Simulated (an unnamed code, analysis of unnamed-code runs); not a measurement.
# A hop of Li in Li5SbO5 (C2/m), charge 0, part 3 of 3

Wanted: path and barrier of a jump of Li in Li5SbO5 (C2/m) at charge 0. The case: V_Li hop (2.6 Å), in a cell of 88 host atoms with 1 Li taken out.

unnamed code; plane-wave PAW DFT, PBEsol; nudged elastic band between two relaxed defect structures.

So far, barrier forward (eV): step 4 (nudged elastic band, charge 0, PBEsol) 0.596; step 6 (barrier from single points, PBEsol, denser k-mesh) 0.589; step 8 (barrier from single points, HSE06) 0.621.

## Step 10: Barrier from single points, r2SCAN

Analysis of the runs above: barrier from r2SCAN single points on the PBEsol path.

It gives:

```
barrier forward  : 0.6413 eV
barrier backward : 0.6425 eV
end less start   : -0.001175 eV
```

This gives 0.641 eV against the band's 0.596 eV.

## Step 11: Single point at the top of the path, PBEsol

A single point at the top of the band gives the levels near the gap and the populations there.

This step: plane-wave PAW DFT, PBEsol; single point of a defect supercell on a structure of the PBEsol path.

The input, q0_M1.top.probe/input.yaml:

```yaml
crystal:
  lattice:
    - [9.67252122, -4.02857645, -0.00426987]
    - [9.67252122, 4.02857645, -0.00426987]
    - [-3.76185088, 0.0, 10.97365054]
  atoms:
    - { symbol: Li, position: [0.12898271, 0.15772936, 0.33451693] }
    - { symbol: Li, position: [0.00409008, -0.00298646, 0.25119362] }
[... 22 atom lines left out ...]
    - { symbol: Li, position: [0.35008762, 0.8460967, 0.43135598] }
[... 13 atom lines left out ...]
    - { symbol: Sb, position: [0.00589776, 0.49994616, 0.50261894] }
[... 7 atom lines left out ...]
    - { symbol: Li, position: [0.75059664, 0.49946792, 0.49988655] }
[... 5 atom lines left out ...]
    - { symbol: O, position: [0.90272704, 0.44188447, 0.34602391] }
[... 6 atom lines left out ...]
    - { symbol: Li, position: [0.86574689, 0.35713173, 0.67931338] }
[... 2 atom lines left out ...]
    - { symbol: O, position: [0.73866316, 0.24196589, 0.48032741] }
[... 2 atom lines left out ...]
    - { symbol: O, position: [0.96185908, 0.40993134, 0.59776446] }
    - { symbol: Li, position: [0.63565338, 0.64285862, 0.32088152] }
[... 5 atom lines left out ...]
    - { symbol: O, position: [0.5390122, 0.58995415, 0.40237823] }
[... 8 atom lines left out ...]
    - { symbol: Sb, position: [0.49487617, 0.49945107, 0.49714476] }
[... 1 atom line left out ...]
    - { symbol: O, position: [0.76163938, 0.75636129, 0.51790192] }
[... 1 atom line left out ...]
    - { symbol: O, position: [0.59937454, 0.55487548, 0.65300225] }
    - { symbol: O, position: [0.92084306, 0.93491795, 0.58796669] }
basis:
  ecutwfc: 420
  xc_grid: 2
hamiltonian:
  xc: pbesol
kpoints:
  mp_grid: { grid: [1, 1, 1], shift: [0.25, 0.25, 0.25] }
magnetization:
  spin_polarized: true
  initial_magnetization: 1
  spin_locking: { lock_magnetization: hard }
scf:
  occupations: { method: fixed }
  max_iter: 100
output:
  forces: true
  eigenvalues: true
  eigenstates: { localisation: true }
  populations: true
  write_density: true
  write_potential: true
  volumetric_format: npy
  elf: true
checkpoint:
  write: "../q0_M1.top.probe.run"
  compress: false
  write_wavefunctions: false
  write_every: 100000
```

Launch:

```
$ dft run input.yaml --threads 32 --pin off --max-ram 84787MiB --backend cuda --events-out ev --progress --plain --runs-dir out --max-vram 78GiB
```

What it wrote:

```text
[...]
Crystal: 87 atoms, lattice volume = 855.080 Å³
Basis set: ecut = 420 eV, 16739 PW (Γ), exchange–correlation on 144×144×160 points (8 copies of the dense FFT grid, shifted against one another)
Bands: 326, of which v1, the nominal top of the filled ones, is band 239 counted from 1 (238 counted from 0)
[...]
SCF iter   2: F=—  HF=-81683.797775 eV  |F-HF|=—  |Δ(HF+E_count)|=    1.16e1  Δρ=2.76e-2 (↑2.51e-2 ↓2.76e-2)  dr2=2.41e1  dr2_m=2.31e-1  M=1.000 μB ∫|m|=1.065 μB  β_m=0.47  ethr=3.10e-3  ⟨swp⟩=2.0  Hψ [...]
[...]
SCF iter   6: F=—  HF=-81677.025524 eV  |F-HF|=—  |Δ(HF+E_count)|=   2.42e-1  Δρ=5.14e-3 (↑2.00e-3 ↓5.14e-3)  dr2=4.38e-1  dr2_m=4.95e-2  M=1.000 μB ∫|m|=1.135 μB  β_m=0.53  ethr=4.47e-4  ⟨swp⟩=2.0  H [...]
[...]
SCF iter  20: F=—  HF=-81677.061497 eV  |F-HF|=—  |Δ(HF+E_count)|=   1.10e-7  Δρ=1.24e-6 (↑7.64e-7 ↓1.24e-6)  dr2=3.00e-8  dr2_m=2.86e-9  M=1.000 μB ∫|m|=1.127 μB  β_m=0.41  ethr=2.10e-11  ⟨swp⟩=22.0  [...]
[...]
SCF 1 converged in 22 iterations: F = -81677.061497 eV  dr2 = 5.07e-9
[...]
SCF converged after 22 iterations
[...]
--- Löwdin populations: 87 sites ---
[...]
spilling = 0.009459 (of n_electrons = 477.000000)
[...]
```

Wall time 4.8 s (1 × NVIDIA GB200 with 32 threads of Arm Neoverse V2, shared host); peak memory 1.5 GiB.

This step gave:

- free energy: -81677.0615 eV
- total moment: 1 μB
- integral of the absolute spin density: 1.127 μB
- spin contamination: 6.28e-4

States next to the filling edge at the first k-point, on the run's own zero (eigenstates.tsv). The participation number counts the atoms that a state is spread over, of 87; bands count from 0.

```csv
spin,band,energy (eV),occupation,participation,largest share on,share
down,232,4.691,1.00,21.0,O52,0.09
down,233,4.708,1.00,15.7,O74,0.12
down,234,4.725,1.00,35.4,O52,0.05
down,235,4.760,1.00,21.0,O63,0.09
down,236,4.780,1.00,29.3,O84,0.07
down,237,4.810,1.00,29.6,O7,0.06
down,238,4.836,0.00,26.6,O63,0.06
down,239,8.449,0.00,59.1,Sb6,0.04
down,240,8.810,0.00,54.6,Sb39,0.04
down,241,8.853,0.00,44.7,Sb50,0.05
down,242,9.119,0.00,41.4,Sb39,0.05
up,233,4.688,1.00,28.0,O84,0.07
up,234,4.703,1.00,22.4,O74,0.08
up,235,4.716,1.00,34.4,O63,0.06
up,236,4.723,1.00,26.9,O84,0.08
up,237,4.734,1.00,41.2,O65,0.04
up,238,4.757,1.00,27.9,O75,0.07
up,239,8.437,0.00,60.1,Sb6,0.04
up,240,8.792,0.00,55.1,Sb39,0.04
up,241,8.841,0.00,46.6,Sb50,0.05
up,242,9.100,0.00,42.8,Sb39,0.05
up,243,10.028,0.00,28.5,Li24,0.11
```

Under PBEsol at one point at (¼, ¼, ¼), the highest filled state is spin down, spread over 30 of 87 atoms, and the lowest empty one, 0.03 eV above it, is spin down, spread over 27 of 87 atoms.

The largest moments in the atoms' spheres: O41 0.06, O63 0.06, O19 0.05, O84 0.05, O7 0.05, O22 0.05 μB.

## Step 12: Results

| Quantity | Value |
| --- | --- |
| barrier forward | 0.60 eV |
| barrier backward | 0.59 eV |
| end less start | 0.00 eV |
| hop length | 2.47 Å |
| band iterations, as the log counts them | 10 |
| barrier from single points, PBEsol, denser k-mesh | 0.59 eV |
| barrier from single points, HSE06 | 0.62 eV |
| barrier from single points, r2SCAN | 0.64 eV |

The top of the band lies 0.60 eV above the start and 0.59 eV above the end, which are alike in energy and neighbours. With an assumed prefactor of 1e13 per second it gives one hop a second along this one path at about 230 K; whether such hops link up through the crystal wasn't checked. At the top Li47 stands 1.81 Å from its nearest O, 0.20 Å closer than at the start. Across functionals on this path (PBEsol 0.596, HSE06 0.621 and r2SCAN 0.641 eV) the forward values spread by 0.045 eV. Limits: one k-point off the zone centre stands for the whole zone; periodic copies of the defect are only 8.1 Å apart; PBEsol makes the gap too small and tends to spread out bound carriers; spin–orbit coupling, which can matter with heavy atoms, is left out.

[Logs are printed without paths, hosts, clocks, repeated set-up lines and the standing remarks that a program may print on its own settings, such as how far it seeks lower states.]

[Hosts, paths, dates, database ids (printed as entryN), source tags and the programs' standing remarks are cut or masked in the printed files.]
